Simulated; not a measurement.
## Charge state −2 of Cd_S in CdS (P6_3mc)

One charge state (−2) of a antisite in CdS (P6_3mc), run in a cell of 72 host atoms with 1 S taken out and 1 Cd put in.

Calculated with an electronic-structure code; plane-wave PAW DFT, r2SCAN; relaxation and single points of a defect supercell at fixed charge in a uniform background.

### 1. The starting structure

The cell holds 72 atoms: 37 Cd and 35 S. Cell: a = 12.492 Å, b = 12.492 Å, c = 13.535 Å, α = 90.0°, β = 90.0°, γ = 120.0°. It derives from CdS (space group P6_3mc). Nearest the centre at fractional (0.556, 0.444, 0.438): Cd35 at 0.00 Å, Cd30 at 2.54 Å, Cd62 at 2.54 Å, Cd38 at 2.54 Å, Cd33 at 2.55 Å, S32 at 4.15 Å, S28 at 4.15 Å, S64 at 4.15 Å. The cell carries charge −2.

The host's dielectric constants go in as inputs: (6.29, 6.29, 6.38) for the electrons alone, (9.82, 9.82, 10.49) with the ions, computed on the host (DFPT, PBEsol, on the r2SCAN cell), and a cell off the functional's own equilibrium shifts the ionic part.

The cell's shortest repeat is 12.5 Å.

### 2. Relaxation, r2SCAN

Each atom starts 0.05 Å or so off its site in a random direction: a symmetric start keeps its symmetry, and would miss off-centre moves and Jahn–Teller distortions. Forces are taken at one point at (¼, ¼, ¼). The cell holds 2 electrons more than the neutral one, with a uniform background that keeps it neutral on the whole.

Input file qm2.relax/input.yaml:

```yaml
crystal:
  lattice:
    - [12.49167814, -9.0e-08, 0.0]
    - [-6.245839, 10.81811065, 0.0]
    - [0.0, 0.0, 13.53501593]
  atoms:
    - { symbol: Cd, position: [0.22222222, 0.11111111, 0.25005261] }
    - { symbol: Cd, position: [0.11111111, 0.22222222, 5.261e-05] }
    - { symbol: S, position: [0.22222222, 0.11111111, 0.43844739] }
    - { symbol: S, position: [0.11111111, 0.22222222, 0.18844739] }
    - { symbol: Cd, position: [0.22222222, 0.11111111, 0.75005261] }
    - { symbol: Cd, position: [0.11111111, 0.22222222, 0.50005261] }
    - { symbol: S, position: [0.22222222, 0.11111111, 0.93844739] }
    - { symbol: S, position: [0.11111111, 0.22222222, 0.68844739] }
    - { symbol: Cd, position: [0.22222222, 0.44444444, 0.25005261] }
    - { symbol: Cd, position: [0.11111111, 0.55555556, 5.261e-05] }
    - { symbol: S, position: [0.22222222, 0.44444444, 0.43844739] }
    - { symbol: S, position: [0.11111111, 0.55555556, 0.18844739] }
    - { symbol: Cd, position: [0.22222222, 0.44444444, 0.75005261] }
    - { symbol: Cd, position: [0.11111111, 0.55555556, 0.50005261] }
    - { symbol: S, position: [0.22222222, 0.44444444, 0.93844739] }
    - { symbol: S, position: [0.11111111, 0.55555556, 0.68844739] }
    - { symbol: Cd, position: [0.22222222, 0.77777778, 0.25005261] }
    - { symbol: Cd, position: [0.11111111, 0.88888889, 5.261e-05] }
    - { symbol: S, position: [0.22222222, 0.77777778, 0.43844739] }
    - { symbol: S, position: [0.11111111, 0.88888889, 0.18844739] }
    - { symbol: Cd, position: [0.22222222, 0.77777778, 0.75005261] }
    - { symbol: Cd, position: [0.11111111, 0.88888889, 0.50005261] }
    - { symbol: S, position: [0.22222222, 0.77777778, 0.93844739] }
    - { symbol: S, position: [0.11111111, 0.88888889, 0.68844739] }
    - { symbol: Cd, position: [0.55555556, 0.11111111, 0.25005261] }
    - { symbol: Cd, position: [0.44444444, 0.22222222, 5.261e-05] }
    - { symbol: S, position: [0.55555556, 0.11111111, 0.43844739] }
    - { symbol: S, position: [0.44444444, 0.22222222, 0.18844739] }
    - { symbol: Cd, position: [0.55555556, 0.11111111, 0.75005261] }
    - { symbol: Cd, position: [0.44444444, 0.22222222, 0.50005261] }
    - { symbol: S, position: [0.55555556, 0.11111111, 0.93844739] }
    - { symbol: S, position: [0.44444444, 0.22222222, 0.68844739] }
    - { symbol: Cd, position: [0.55555556, 0.44444444, 0.25005261] }
    - { symbol: Cd, position: [0.44444444, 0.55555556, 5.261e-05] }
    - { symbol: Cd, position: [0.55555556, 0.44444444, 0.43844739] }
    - { symbol: S, position: [0.44444444, 0.55555556, 0.18844739] }
    - { symbol: Cd, position: [0.55555556, 0.44444444, 0.75005261] }
    - { symbol: Cd, position: [0.44444444, 0.55555556, 0.50005261] }
    - { symbol: S, position: [0.55555556, 0.44444444, 0.93844739] }
    - { symbol: S, position: [0.44444444, 0.55555556, 0.68844739] }
    - { symbol: Cd, position: [0.55555556, 0.77777778, 0.25005261] }
    - { symbol: Cd, position: [0.44444444, 0.88888889, 5.261e-05] }
    - { symbol: S, position: [0.55555556, 0.77777778, 0.43844739] }
    - { symbol: S, position: [0.44444444, 0.88888889, 0.18844739] }
    - { symbol: Cd, position: [0.55555556, 0.77777778, 0.75005261] }
    - { symbol: Cd, position: [0.44444444, 0.88888889, 0.50005261] }
    - { symbol: S, position: [0.55555556, 0.77777778, 0.93844739] }
    - { symbol: S, position: [0.44444444, 0.88888889, 0.68844739] }
    - { symbol: Cd, position: [0.88888889, 0.11111111, 0.25005261] }
    - { symbol: Cd, position: [0.77777778, 0.22222222, 5.261e-05] }
    - { symbol: S, position: [0.88888889, 0.11111111, 0.43844739] }
    - { symbol: S, position: [0.77777778, 0.22222222, 0.18844739] }
    - { symbol: Cd, position: [0.88888889, 0.11111111, 0.75005261] }
    - { symbol: Cd, position: [0.77777778, 0.22222222, 0.50005261] }
    - { symbol: S, position: [0.88888889, 0.11111111, 0.93844739] }
    - { symbol: S, position: [0.77777778, 0.22222222, 0.68844739] }
    - { symbol: Cd, position: [0.88888889, 0.44444444, 0.25005261] }
    - { symbol: Cd, position: [0.77777778, 0.55555556, 5.261e-05] }
    - { symbol: S, position: [0.88888889, 0.44444444, 0.43844739] }
    - { symbol: S, position: [0.77777778, 0.55555556, 0.18844739] }
    - { symbol: Cd, position: [0.88888889, 0.44444444, 0.75005261] }
    - { symbol: Cd, position: [0.77777778, 0.55555556, 0.50005261] }
    - { symbol: S, position: [0.88888889, 0.44444444, 0.93844739] }
    - { symbol: S, position: [0.77777778, 0.55555556, 0.68844739] }
    - { symbol: Cd, position: [0.88888889, 0.77777778, 0.25005261] }
    - { symbol: Cd, position: [0.77777778, 0.88888889, 5.261e-05] }
    - { symbol: S, position: [0.88888889, 0.77777778, 0.43844739] }
    - { symbol: S, position: [0.77777778, 0.88888889, 0.18844739] }
    - { symbol: Cd, position: [0.88888889, 0.77777778, 0.75005261] }
    - { symbol: Cd, position: [0.77777778, 0.88888889, 0.50005261] }
    - { symbol: S, position: [0.88888889, 0.77777778, 0.93844739] }
    - { symbol: S, position: [0.77777778, 0.88888889, 0.68844739] }
  host:
    repeats: [3, 3, 2]
    atoms:
      - { symbol: Cd, position: [0.66666667, 0.33333333, 0.50010522] }
      - { symbol: Cd, position: [0.33333333, 0.66666667, 0.00010522] }
      - { symbol: S, position: [0.66666667, 0.33333333, 0.87689478] }
      - { symbol: S, position: [0.33333333, 0.66666667, 0.37689478] }
total_charge: -2
basis:
  ecutwfc: 500
  xc_grid: 2
hamiltonian:
  xc: r2scan
  pseudopotentials: { kind: paw, paw: { folder: soft_1 } }
kpoints:
  mp_grid: { grid: [1, 1, 1], shift: [0.25, 0.25, 0.25] }
scf:
  occupations: { method: fixed }
  max_iter: 80
output:
  forces: true
  charged_corrections:
    epsilon: [6.29, 6.29, 6.38]
    static_epsilon: [9.82, 9.82, 10.49]
    defect_position: [0.555556, 0.444444, 0.438447]
relax:
  f_tol: 0.02
  max_steps: 80
  random_displacement: { amplitude: 0.05, seed: 1498 }
checkpoint:
  write: "../qm2.relax.run"
  compress: false
  write_wavefunctions: true
  write_every: 100000
```

Run with:

```bash
> dft run input.yaml --threads 32 --pin off --max-ram 56524MiB --backend cuda --events-out ev --progress --plain --runs-dir out --max-vram 78GiB
```

Numbers of over 12 decimals in the logs are rounded to 6 here.

The log of the run:

```text
[... repeated set-up lines and file paths are left out, and long positions are rounded to six places ...]
Engine: dft, aarch64-unknown-linux-gnu
Pseudopotentials: kind: paw
Pseudopotential: Cd, paw, valence charge 20, recommended cutoff 500 eV (meta_gga), soft_1/Cd.paw
Pseudopotential: S, paw, valence charge 6, recommended cutoff 500 eV (meta_gga), soft_1/S.paw
Functional definition: r2SCAN
  parameter k0 = 0.174
  parameter k1 = 0.065
  parameter a1 = 4.9479
  exchange = r2scan_x(k0 = k0, k1 = k1, a1 = a1)
  correlation = r2scan_c
[...]
Crystal: 72 atoms, lattice volume = 1829.073 Å³
Basis set: ecut = 500 eV, 46549 PW (Γ), exchange–correlation on 192×192×200 points (8 copies of the dense FFT grid, shifted against one another)
Bands: 572, of which v1, the nominal top of the filled ones, is band 476 counted from 1 (475 counted from 0)
Symmetry: 1 space group operations
k-points: 1
Non-local potential: Cd, projectors of the file, l = 0: 3, l = 1: 2, l = 2: 2, l = 3: 1
Non-local potential: S, projectors of the file, l = 0: 2, l = 1: 2, l = 2: 1
PAW form: soft (Blöchl's): semilocal exchange-correlation on the pseudo side does not see the compensation charge
PAW frozen core: Cd, regenerated for the run's functional (the file was generated under x = pbe(κ = 0.804, μ = 0.219515), c = pbe(β = 0.066725))
PAW frozen core: S, regenerated for the run's functional (the file was generated under x = pbe(κ = 0.804, μ = 0.219515), c = pbe(β = 0.066725))
PAW one-centre angular grid: Cd, 590 points (default); XC on 160 Gauss nodes
PAW one-centre angular grid: S, 302 points (default); XC on 160 Gauss nodes
Initial density: superposition of atomic densities (chi_scale 0.1, normalization cell, long waves kept (reshape's long-wave potential 0.36 eV rms))
Initial wavefunctions: pseudopotential atomic-orbital guess
[...]
Functional: x = r2scan, c = r2scan; τ floored in thin density (d = 2e-4 eV/Å³)
iter 1 solved again at ethr=2.71e-3 eV; its pass at ethr=3.10e-3 eV (dr2=2.58e1 eV) is discarded
SCF iter   1: F=—  HF=-337666.165820 eV  |F-HF|=—  |Δ(HF+E_count)|=         —  Δρ=2.73e-2  dr2=2.60e1  dr2_τ=7.45e-1  ethr=2.71e-3  ⟨swp⟩=1.0  Hψ=2276  notcnv=0  defer=91
preconditioner: auto → Resta (q_TF=auto, 2.447 Å⁻¹)  ε∞=4.4  [insulator: Δε(μ)=0.046 eV  Ē_g=12.110 eV  n_scr=454 (ndim 8)  ℏωp=22.2 eV  f_vac=0.080  ε∞_Penn≈4.4]
SCF iter   2: F=—  HF=-337663.997694 eV  |F-HF|=—  |Δ(HF+E_count)|=    2.17e0  Δρ=1.60e-2  dr2=7.16e0  dr2_τ=2.63e-1  ethr=2.71e-3  ⟨swp⟩=3.0  Hψ=1067  notcnv=0  defer=94
[...]
SCF iter  14: F=-337664.397862 eV  HF=-337664.397863 eV  |F-HF|=1.24e-6  |Δ(HF+E_count)|=   1.86e-7  Δρ=5.76e-6  dr2=2.10e-6  dr2_τ=2.91e-8  ethr=1.05e-9  ⟨swp⟩=4.0  Hψ=1494  notcnv=0
SCF 1 converged in 14 iterations: F = -337664.397862 eV  dr2 = 2.10e-6
  greatest PAW one-centre occupation: 1.002 electrons in one spin orbital (limit 2), on the Cd atom at site 34 (counted from 0), in its partial waves of l = 0
relax step   1: F+E_penalty+E_count = -337664.39786173 eV  Δ(F+E_penalty+E_count) = +0.000e0 eV  max|allowed force component| = 7.996e-1 eV/Å  Δτ_max = 0.0000 Å  (14 SCF iters, dr2 threshold 1.00e-5 eV, accepted)
[... the SCF cycles and remarks between the steps are left out from here to the last step ...]
relax step   2: F+E_penalty+E_count = -337665.38586541 eV  Δ(F+E_penalty+E_count) = -9.880e-1 eV  max|allowed force component| = 4.370e-1 eV/Å  Δτ_max = 0.1942 Å  (8 SCF iters, dr2 threshold 4.00e-5 eV, accepted)
relax step   3: F+E_penalty+E_count = -337665.69832335 eV  Δ(F+E_penalty+E_count) = -3.125e-1 eV  max|allowed force component| = 3.926e-1 eV/Å  Δτ_max = 0.2000 Å  (7 SCF iters, dr2 threshold 1.19e-5 eV, accepted)
relax step   4: F+E_penalty+E_count = -337665.92961411 eV  Δ(F+E_penalty+E_count) = -2.313e-1 eV  max|allowed force component| = 2.063e-1 eV/Å  Δτ_max = 0.1929 Å  (6 SCF iters, dr2 threshold 4.60e-5 eV, accepted)
relax step   5: F+E_penalty+E_count = -337666.01282948 eV  Δ(F+E_penalty+E_count) = -8.322e-2 eV  max|allowed force component| = 1.004e-1 eV/Å  Δτ_max = 0.2000 Å  (7 SCF iters, dr2 threshold 1.18e-5 eV, accepted)
relax step   6: F+E_penalty+E_count = -337666.07348050 eV  Δ(F+E_penalty+E_count) = -6.065e-2 eV  max|allowed force component| = 1.247e-1 eV/Å  Δτ_max = 0.1945 Å  (7 SCF iters, dr2 threshold 2.39e-6 eV, accepted)
relax step   7: F+E_penalty+E_count = -337666.10124116 eV  Δ(F+E_penalty+E_count) = -2.776e-2 eV  max|allowed force component| = 1.973e-1 eV/Å  Δτ_max = 0.1957 Å  (7 SCF iters, dr2 threshold 3.68e-6 eV, accepted)
relax step   8: F+E_penalty+E_count = -337666.13073179 eV  Δ(F+E_penalty+E_count) = -2.949e-2 eV  max|allowed force component| = 8.536e-2 eV/Å  Δτ_max = 0.1059 Å  (5 SCF iters, dr2 threshold 3.89e-5 eV, accepted)
relax step   9: F+E_penalty+E_count = -337666.15462882 eV  Δ(F+E_penalty+E_count) = -2.390e-2 eV  max|allowed force component| = 1.913e-1 eV/Å  Δτ_max = 0.1952 Å  (7 SCF iters, dr2 threshold 1.36e-6 eV, accepted)
relax step  10: F+E_penalty+E_count = -337666.16839236 eV  Δ(F+E_penalty+E_count) = -1.376e-2 eV  max|allowed force component| = 1.252e-1 eV/Å  Δτ_max = 0.2000 Å  (6 SCF iters, dr2 threshold 6.85e-6 eV, accepted)
relax step  11: F+E_penalty+E_count = -337666.17628884 eV  Δ(F+E_penalty+E_count) = -7.896e-3 eV  max|allowed force component| = 4.698e-2 eV/Å  Δτ_max = 0.1234 Å  (6 SCF iters, dr2 threshold 6.71e-6 eV, accepted)
relax step  12: F+E_penalty+E_count = -337666.17947990 eV  Δ(F+E_penalty+E_count) = -3.191e-3 eV  max|allowed force component| = 3.349e-2 eV/Å  Δτ_max = 0.0533 Å  (8 SCF iters, accepted)
relax step  13: F+E_penalty+E_count = -337666.18056696 eV  Δ(F+E_penalty+E_count) = -1.087e-3 eV  max|allowed force component| = 1.040e-2 eV/Å  Δτ_max = 0.0486 Å  (7 SCF iters, accepted)
[...]
relax step  14: F+E_penalty+E_count = -337666.18089338 eV  Δ(F+E_penalty+E_count) = -3.264e-4 eV  max|allowed force component| = 9.438e-3 eV/Å  Δτ_max = 0.0229 Å  (7 SCF iters, accepted)
[...]
SCF converged after 2 iterations
[...]
- { symbol: S, position: [0.114586, 0.555077, 0.685842] }
    - { symbol: Cd, position: [0.224563, 0.775702, 0.251018] }
    - { symbol: Cd, position: [0.112561, 0.888090, 0.002208] }
    - { symbol: S, position: [0.226172, 0.774661, 0.439173] }
    - { symbol: S, position: [0.113504, 0.887060, 0.188970] }
    - { symbol: Cd, position: [0.226276, 0.774648, 0.751058] }
    - { symbol: Cd, position: [0.116602, 0.883202, 0.502087] }
    - { symbol: S, position: [0.223864, 0.776376, 0.940703] }
    - { symbol: S, position: [0.114396, 0.886201, 0.690370] }
    - { symbol: Cd, position: [0.551017, 0.113678, 0.258715] }
    - { symbol: Cd, position: [0.438681, 0.212286, -0.016018] }
    - { symbol: S, position: [0.541354, 0.116647, 0.445178] }
    - { symbol: S, position: [0.432578, 0.203004, 0.170310] }
    - { symbol: Cd, position: [0.556318, 0.107131, 0.745601] }
    - { symbol: Cd, position: [0.398666, 0.256410, 0.515210] }
    - { symbol: S, position: [0.557937, 0.105855, 0.935242] }
    - { symbol: S, position: [0.441502, 0.218435, 0.700209] }
    - { symbol: Cd, position: [0.567300, 0.434233, 0.215409] }
    - { symbol: Cd, position: [0.444289, 0.555986, -0.001392] }
    - { symbol: Cd, position: [0.602033, 0.397778, 0.402061] }
    - { symbol: S, position: [0.448725, 0.551863, 0.186587] }
    - { symbol: Cd, position: [0.556883, 0.443021, 0.755284] }
    - { symbol: Cd, position: [0.481632, 0.517474, 0.512685] }
    - { symbol: S, position: [0.557428, 0.442816, 0.944488] }
    - { symbol: S, position: [0.445589, 0.555163, 0.699533] }
    - { symbol: Cd, position: [0.555863, 0.770713, 0.257847] }
    - { symbol: Cd, position: [0.445401, 0.888469, 0.006383] }
    - { symbol: S, position: [0.549276, 0.761185, 0.444279] }
    - { symbol: S, position: [0.449133, 0.888115, 0.193958] }
    - { symbol: Cd, position: [0.558640, 0.778222, 0.749945] }
    - { symbol: Cd, position: [0.453554, 0.891154, 0.493947] }
    - { symbol: S, position: [0.556559, 0.778878, 0.939812] }
    - { symbol: S, position: [0.445926, 0.886158, 0.685969] }
    - { symbol: Cd, position: [0.886581, 0.114025, 0.251156] }
    - { symbol: Cd, position: [0.775769, 0.224573, 0.004404] }
    - { symbol: S, position: [0.880255, 0.119824, 0.438742] }
    - { symbol: S, position: [0.774344, 0.225852, 0.191990] }
    - { symbol: Cd, position: [0.887674, 0.112710, 0.749874] }
    - { symbol: Cd, position: [0.767358, 0.232941, 0.493873] }
    - { symbol: S, position: [0.887019, 0.113205, 0.939471] }
    - { symbol: S, position: [0.777679, 0.222963, 0.685067] }
    - { symbol: Cd, position: [0.886364, 0.449224, 0.258902] }
    - { symbol: Cd, position: [0.788154, 0.561614, -0.016882] }
    - { symbol: S, position: [0.884412, 0.458995, 0.445291] }
    - { symbol: S, position: [0.798138, 0.568174, 0.169607] }
    - { symbol: Cd, position: [0.893565, 0.444444, 0.745174] }
    - { symbol: Cd, position: [0.744130, 0.600160, 0.515398] }
    - { symbol: S, position: [0.894427, 0.442138, 0.934894] }
    - { symbol: S, position: [0.781778, 0.559019, 0.700664] }
    - { symbol: Cd, position: [0.889975, 0.777753, 0.250537] }
    - { symbol: Cd, position: [0.776897, 0.891967, 0.003604] }
    - { symbol: S, position: [0.902106, 0.802173, 0.435993] }
    - { symbol: S, position: [0.777680, 0.890806, 0.191073] }
    - { symbol: Cd, position: [0.892275, 0.783794, 0.749204] }
    - { symbol: Cd, position: [0.772625, 0.895627, 0.494068] }
    - { symbol: S, position: [0.892534, 0.787600, 0.936894] }
    - { symbol: S, position: [0.779428, 0.892083, 0.685981] }
```

Run time: 17 s. Hardware: 1 × NVIDIA GB200 with 32 threads of Arm Neoverse V2, shared host; peak memory 2.7 GiB; 49 s of CPU time.

(Continued in part 2 of 2.)

[Logs are printed without paths, hosts, clocks, repeated set-up lines and the standing remarks that a program may print on its own settings, such as how far it seeks lower states.]

[Hosts, paths, dates, database ids (printed as entryN), source tags and the programs' standing remarks are cut or masked in the printed files.]

[A defect's name tells the site on which it was built; relaxed atoms can leave that site.]

[For some hosts the program warned that the k-mesh of the response run may be too coarse for force constants and the static dielectric constant; such warnings are not shown here.]
